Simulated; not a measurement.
# Ge_Si in SiC (P6_3mc), charge 0, part 2 of 2

One charge state (0) of a substitutional impurity in SiC (P6_3mc), run in a cell of 108 host atoms with 1 Si taken out and 1 Ge put in.

Plane-wave PAW DFT, r2SCAN; relaxation and single points of a defect supercell.

So far: The structure; Relaxation, r2SCAN.

### 3. Single point on the relaxed structure

Level of this step: plane-wave PAW DFT, r2SCAN; single point of a neutral defect supercell on the structure relaxed with r2SCAN; PAW set soft_1.

Defect states can disperse in a cell of this size, so the energy is taken again at a 2×2×2 shifted mesh, on the relaxed structure. This run also reports how far each state near the gap is spread.

The sampling is now a 2×2×2 shifted mesh.

Contents of q0.point/input.yaml:

```yaml
crystal:
  checkpoint: "../q0.relax.run"
  host: checkpoint
basis:
  ecutwfc: 500
  xc_grid: 2
hamiltonian:
  xc: r2scan
  pseudopotentials: { kind: paw, paw: { folder: soft_1 } }
kpoints:
  mp_grid: { grid: [2, 2, 2], shift: [0.5, 0.5, 0.5] }
scf:
  occupations: { method: fermi_dirac, width: 0.01 }
  max_iter: 60
output:
  forces: true
  eigenvalues: true
  charged_corrections:
    epsilon: [7.09, 7.09, 7.35]
    static_epsilon: [10.43, 10.43, 10.95]
    defect_position: [0.666667, 0.666667, 0.499722]
  eigenstates: { localisation: true }
  populations: true
  band_densities: [{ bands: [v1, v1] }, { bands: [c1, c1] }]
  write_density: true
  write_potential: true
  volumetric_format: npy
  elf: true
checkpoint:
  read: "../q0.relax.run"
  write: "../q0.point.run"
  compress: false
  write_wavefunctions: false
  write_every: 100000
```

Launch:

```console
$ dft run input.yaml --threads 4 --pin off --max-ram 15073MiB --backend cpu --events-out ev --progress --plain --runs-dir out
```

Numbers of over 12 decimals in the logs are rounded to 6 here.

The log of the run:

```text
[...]
crystal.checkpoint: the structure is that of <dir>, a `relax` run, at its step 6: its result, under r2scan at a charge of 0 e; 108 atoms read, 0 with a starting moment; crystal.structure_sha256 for this input is
[...]
Crystal: 108 atoms, lattice volume = 1116.095 Å³
Basis set: ecut = 500 eV, 28399 PW (Γ), exchange–correlation on 144×144×240 points (8 copies of the dense FFT grid, shifted against one another)
Bands: 329, of which v1, the nominal top of the filled ones, is band 221 counted from 1 (220 counted from 0)
Symmetry: 1 space group operations
[...]
k-points: 4 of 8 (time reversal used)
[...]
SCF iter   7: F=-51794.387184 eV  HF=-51794.387184 eV  |F-HF|=6.77e-10  |Δ(HF+E_count)|=   5.03e-8  Δρ=8.06e-7  dr2=7.12e-9  dr2_τ=4.66e-10  ethr=2.26e-11  ⟨swp⟩=8.0  Hψ=7127  notcnv=0
SCF 1 converged in 7 iterations: F = -51794.387184 eV  dr2 = 7.12e-9
[...]
SCF converged after 7 iterations
Free energy (F): -51794.387184 eV
[...]
Internal energy: -51794.387184 eV  (E = F + TS)
E sigma→0 (E₀):  -51794.387184 eV
Fermi energy:    10.771015 eV
[...]
--- Forces (eV/Å), atoms counted from 1 ---
  atom   1  Si     0.04346670    -0.02315217     0.03295384
  atom   2  Si    -0.04054216     0.02440523     0.03575705
  [... 2 atoms left out ...]
  atom   5  Si     0.05771302     0.01335294     0.02925212
  [... 23 atoms left out ...]
  atom  29  Si     0.02687122    -0.02038348     0.03578964
  [... 23 atoms left out ...]
  atom  53  Si     0.01905419    -0.05215899     0.02945621
  [... 5 atoms left out ...]
  atom  59  C      0.04483258     0.05352977     0.00840665
  [... 11 atoms left out ...]
  atom  71  C     -0.06105504     0.03235860    -0.01861495
  [... 5 atoms left out ...]
  atom  77  Si     0.03087844    -0.02832308     0.02931604
  [... 11 atoms left out ...]
  atom  89  Si     0.03206598    -0.01099839     0.03551756
  [... 11 atoms left out ...]
  atom 101  Ge     0.01193559    -0.00754895     0.01046534
  [... 2 atoms left out ...]
  atom 104  C      0.07614151    -0.03847416    -0.06325072
  [... 2 atoms left out ...]
  atom 107  C     -0.03051797    -0.07462143     0.00200066
  [... 1 atom left out ...]
  max |Σ_I F_I| component: 7.31e-2 eV/Å
--- Band table (eV) ---
[...]
[... further k-points left out ...]
--- Löwdin populations: 108 sites ---
  site symbol       q [e]
     0     Si      2.9327
     1     Si      2.9333
  [... 2 atoms left out ...]
     4     Si      2.9424
  [... 23 atoms left out ...]
    28     Si      2.9435
  [... 23 atoms left out ...]
    52     Si      2.9424
  [... 5 atoms left out ...]
    58      C      4.9315
  [... 11 atoms left out ...]
    70      C      4.9310
  [... 5 atoms left out ...]
    76     Si      2.9434
  [... 11 atoms left out ...]
    88     Si      2.9435
  [... 11 atoms left out ...]
   100     Ge     13.1628
  [... 2 atoms left out ...]
   103      C      4.9376
  [... 2 atoms left out ...]
   106      C      4.9315
  [... 1 atom left out ...]
  spilling = 0.009864 (of n_electrons = 442.000000)
--- Band densities, each state counted as filled ---
  window                                       electrons  max residual (eV)  cut levels
  bands: [v1, v1]                               2.000000             1.4e-9           0
  bands: [c1, c1]                               2.000000             3.9e-4           0
```

It took 3.9 min on 4 threads of Arm Neoverse V1, shared host; peak memory 8.1 GiB.

In the SCF lines HF is the Harris–Foulkes energy and dr2 the Hartree energy of the density residual, in eV; the loop may stop once dr2 is under the threshold and the program's other checks hold. Hψ counts applications of the Hamiltonian.

Under r2SCAN at a 2×2×2 shifted mesh the largest force component on this structure is 0.08 eV/Å.

States next to the filling edge at the first k-point, on the run's own zero (eigenstates.tsv). The participation number counts the atoms that a state is spread over, of 108; bands count from 0.

```csv
spin,band,energy (eV),occupation,participation,largest share on,share
both,215,8.719,2.00,79.6,C33,0.02
both,216,8.857,2.00,72.9,C19,0.02
both,217,8.982,2.00,74.6,C81,0.02
both,218,8.995,2.00,73.8,C104,0.03
both,219,9.078,2.00,82.3,C71,0.02
both,220,9.214,2.00,82.3,C71,0.02
both,221,12.312,0.00,100.0,Si16,0.02
both,222,12.328,0.00,100.4,Si100,0.02
both,223,12.595,0.00,97.5,Si3,0.02
both,224,12.607,0.00,94.5,Si15,0.02
both,225,12.880,0.00,105.8,Si4,0.01
```

Under r2SCAN at the first k-point of a 2×2×2 shifted mesh, the highest filled state is spread over 82 of 108 atoms, and the lowest empty one, 3.10 eV above it, is spread over 100 of 108 atoms.

Löwdin populations of the atoms near the centre, and their excess over far atoms of the same element, which can also hold differences between inequivalent host sites (the log counts sites from 0):

```csv
atom,distance from the centre (Å),electrons,excess
Ge101,0.00,13.163,-
C71,1.95,4.931,-0.046
C107,1.95,4.932,-0.046
C59,1.95,4.931,-0.046
C104,1.96,4.938,-0.040
Si29,3.09,2.943,0.001
Si89,3.09,2.944,0.001
Si5,3.09,2.942,0.000
```

Smooth density of the highest filled band in the ac plane at fractional y = 0.667, through the centre, with atoms of Si and C and Ge within 0.45 Å of it.

Ten steps, logarithmic in the rise over the least value, from '_' (0.00 × 1e-2 Å⁻³) to '@' (1.35 × 1e-2 Å⁻³), each cell a mean:
```
++------==----==++==----====----==++==----==------==
%%**==::__::==##%%##**--....--++##%%##++::....--**##
@@%%**==..--**%%@@@@%%++--::==**%%@@@@##++::::++##@@
@@%%##++::==**##%%@@%%**==--++**%%@@@@##++----++##%%
++++==::::::--==++++==--::::--==++++++==--::::--==++
____::==++++--..____..--++++==::______::==++++--..__
__..==**####++::____::++####**==..____--++####**--__
____::++####++--..____--**####++::____..==####**==..
____..::====--..______..--====--..______::--==--::__
__::--====::..____..--====--::..____..--====--::____
..==**##**++==::..--++**##**++====----++**##**++--..
::++**####****++----++**##****++++##**++**####**++--
++==========----++++==--====----==**++==========--==
%%##++::__..==**%%%%**==::__::==##%%##**==....--++##
@@%%**==::--**%%@@@@%%**--::==##@@@@@@##++::--++##@@
@@%%##++--==**%%@@@@%%**==--++##@@@@@@%%**==--**##@@
++++==--::::--==++++==--::::--==******++==::::--==++
____::==++++--..____..--++++==::__......--++++==::__
__..==**##**==..____::++####**--____..--**####++::__
__::++####**--____..--**####++::____..==**##**==..__
__..::====--..______..--====::________::--==--::____
______::--==--::______..::====--..______..--==--::..
....--==****++==::..::--++****++--....::--++****++::
::==++********==::::==++******++==::--++********++--
```
Columns run along a (9.2 Å), rows up along c (15.1 Å). Atoms in or near the plane, at fractional coordinates: Si at (0.00, 0.50), Si at (0.00, 0.00), C at (0.00, 0.87), C at (0.00, 0.37), Si at (0.33, 0.50), Si at (0.33, 0.00), C at (0.33, 0.87), C at (0.33, 0.37), Ge at (0.67, 0.50), Si at (0.67, 0.00), C at (0.67, 0.87), C at (0.67, 0.37).

Smooth density of the lowest empty band in the ac plane at fractional y = 0.667, through the centre, with atoms of Si and C and Ge within 0.45 Å of it.

Ten steps, logarithmic in the rise over the least value, from '0' (0.08 × 1e-3 Å⁻³) to '9' (9.52 × 1e-3 Å⁻³), each cell a mean:
```
55555566546777776556777776
77655566654556666766666667
87533345665323356875432357
97544455765455557874555568
65456655433577655545677655
01245543102566642014677642
43246654333445543323566544
87754566667654677666544678
99874467788765788777645789
98763356777644677766423678
77533445666422345554443357
45666654445554434654555433
56777776456665554555544555
76655566666655543455555567
86422346776443345665444457
97556656886554457765444468
65688864455677644555666556
14678763024567641124566421
44567653345555433445666434
88864667777754677777655788
99985678888866789888646899
99863467888754688887535789
87544456776532467875443578
54355665545566655545677765
```
Columns run along a (9.2 Å), rows up along c (15.1 Å). Atoms in or near the plane, at fractional coordinates: Si at (0.00, 0.50), Si at (0.00, 0.00), C at (0.00, 0.87), C at (0.00, 0.37), Si at (0.33, 0.50), Si at (0.33, 0.00), C at (0.33, 0.87), C at (0.33, 0.37), Ge at (0.67, 0.50), Si at (0.67, 0.00), C at (0.67, 0.87), C at (0.67, 0.37).

Electrostatic potential energy in the ac plane at fractional y = 0.667, through the centre, with atoms of Si and C and Ge within 0.45 Å of it. With pseudopotentials it is smooth inside the atoms' cores, unlike the true potential.

Values in eV, 13 rows by 16 columns, each cell a mean:
```
-11   0  11   9  -5 -11  -5   9  11   1 -11  -9   6  11   6  -9
-24   2   7   7  -6 -24  -8   7   7   2 -22 -17   7   6   7 -16
  8   9   4   6  10   8  10   6   4   9   8   9   8   3   8   9
 13  11   7   8  12  13  12   8   7  11  13  13  10   7   9  12
 11   9   3   4  10  11  10   5   3   8  11  11   7   2   6  11
 -1   8  10  10   5  -1   5  10  10   7   1   3   9  10   9   2
-16  -9   9   7 -17 -15 -16   7   9  -5  -9 -10   1  10   2 -20
-12   6  11  10   0 -13   0  11  11   6 -10  -5   9  11   9  -7
-10   4   2   3  -1 -11  -1   4   2   3 -12  -8   5   1   5  -7
 13  11   9   9  12  13  12   9   9  11  13  13  11   8  10  13
 12   9   2   4  10  12  10   4   2   9  12  11   7   1   7  11
 10  10   8   9  10  10  10   9   8  10  10  10  10   8  10  10
-12  -3   9   8  -9 -11  -9   7   9  -2 -12 -12   3   9   4 -13
```
Columns run along a (9.2 Å; values clipped at the 3rd and 97th percentile), rows up along c (15.1 Å). Atoms in or near the plane, at fractional coordinates: Si at (0.00, 0.50), Si at (0.00, 0.00), C at (0.00, 0.87), C at (0.00, 0.37), Si at (0.33, 0.50), Si at (0.33, 0.00), C at (0.33, 0.87), C at (0.33, 0.37), Ge at (0.67, 0.50), Si at (0.67, 0.00), C at (0.67, 0.87), C at (0.67, 0.37).

### 4. Outcome

```yaml
charge: 0
total_moment: none, the run has no spin polarisation
energy_gained_in_the_first_finished_relaxation_of_this_state_as_set_up: 3.66 eV, from the randomly displaced start
largest_displacement_from_the_ideal_sites: 0.07 Å
neighbours_of_ge101: C 1.95, C 1.95, C 1.95, C 1.96, Si 3.09, Si 3.09, Si 3.09, Si 3.09, Si 3.09, Si 3.09, Si 3.10, Si 3.10, Si 3.10, Si 3.10 Å
move_of_ge101_off_its_site: 0.00 Å
highest_filled_state_at_the_first_k_point: spread over 82 of 108 atoms
lowest_empty_state_at_the_first_k_point: 3.10 eV above it, spread over 100 of 108 atoms
```

At charge 0 the cell relaxes by 3.66 eV from its start (a figure that depends in part on that start) in its first finished relaxation; after the last one (r2SCAN) atoms stand up to 0.07 Å from the ideal sites; at the first k-point the highest filled state is spread over 82 of 108 atoms and the lowest empty one lies 3.10 eV above it. place-levels (r2SCAN) holds charge 0 at 0 μB, and puts (+1/0) at 0.00 eV (with band filling) and (0/−1) at 2.40 eV (with band filling) above the valence top, with a gap of 2.37 eV. The energy fell by 3.663 eV from the randomly displaced start; against the sites as typed, C107 ends farthest off, by 0.07 Å, once the mean shift is taken out. Limits: r2SCAN makes the gap too small and tends to spread out bound carriers.

[Logs are printed without paths, hosts, clocks, repeated set-up lines and the standing remarks that a program may print on its own settings, such as how far it seeks lower states.]

[Hosts, paths, dates, database ids (printed as entryN), source tags and the programs' standing remarks are cut or masked in the printed files.]

[A defect's name tells the site on which it was built; relaxed atoms can leave that site.]

[For some hosts the program warned that the k-mesh of the response run may be too coarse for force constants and the static dielectric constant; such warnings are not shown here.]
